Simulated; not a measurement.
# Calculated records

### Gaps and forces of liquid aqueous KCl at 333 K (171 atoms) up the ladder of functionals

The cell holds 171 atoms: 53 O, 106 H, 6 K and 6 Cl. Its edges and angles: a = 12.480 Å, b = 12.480 Å, c = 12.480 Å, α = 90.0°, β = 90.0°, γ = 90.0°. 53 H2O, 6 K+, 6 Cl- placed at random, at 1.2 g/cm^3; overlaps pushed apart, then 10 ps at 433 K with Joung-Cheatham ions (J. Phys. Chem. B 112, 9020 (2008)); SPC/E water (Berendsen, Grigera and Straatsma, J. Phys. Chem. 91, 6269 (1987)). Snapshot after 20 ps at 333 K and fixed volume. The density is a measured one.

| Item | Value |
| --- | --- |
| method | Kohn-Sham DFT, PBE, PAW (set soft_2), plane waves (and 6 further levels or steps) |
| program | unnamed code |
| settings of one run | cutoff 420 eV, 1×1×1 k-mesh, Gaussian occupations, smearing width 0.025 eV, threads 10, repeats 1×1×1, PAW set soft 2 |
| cost | 7 runs, 87 s in all on 1 × NVIDIA H100 80GB HBM3 with 10 threads of AMD EPYC 7R13 (Zen 3), shared host (the runs of this entry) |
| notes | One k-point samples the zone, so gaps and level spacings can miss the band edges. The program’s warnings: xc potential rough in thin density. The highest filled and lowest empty levels differ by 3.81 eV (at Γ alone); a semilocal functional tends to put such gaps too low. In a disordered cell it changes from sample to sample and from frame to frame. The pressure of -1.5 GPa is that of one thermal frame, in which the classical model’s bond lengths enter as well as the volume, without the kinetic term and with the strain of bonds inside molecules. |
| free energy per atom | -277.7932 eV/atom |
| pressure | -1.545 GPa |
| r.m.s. force component | 0.527 eV/Å |
| spacing of highest filled and lowest empty level | 3.813 eV |
| wall time of the 7 DFT runs | 87 s |

In order of size, the gap is 3.47 eV (LDA), 3.75 eV (PBEsol), 3.81 eV (PBE), 4.42 eV (r2SCAN), 5.61 eV (HSE06), 5.83 eV (B3LYP) and 6.38 eV (PBE0). Among the changes of functional, dispersion, potentials or spin set against this reference, functional PBE0 moves the forces most, by 347 meV/Å r.m.s. (66 %).

[Hosts, paths, dates, database ids (printed as entryN), source tags and the programs' standing remarks are cut or masked in the printed files.]
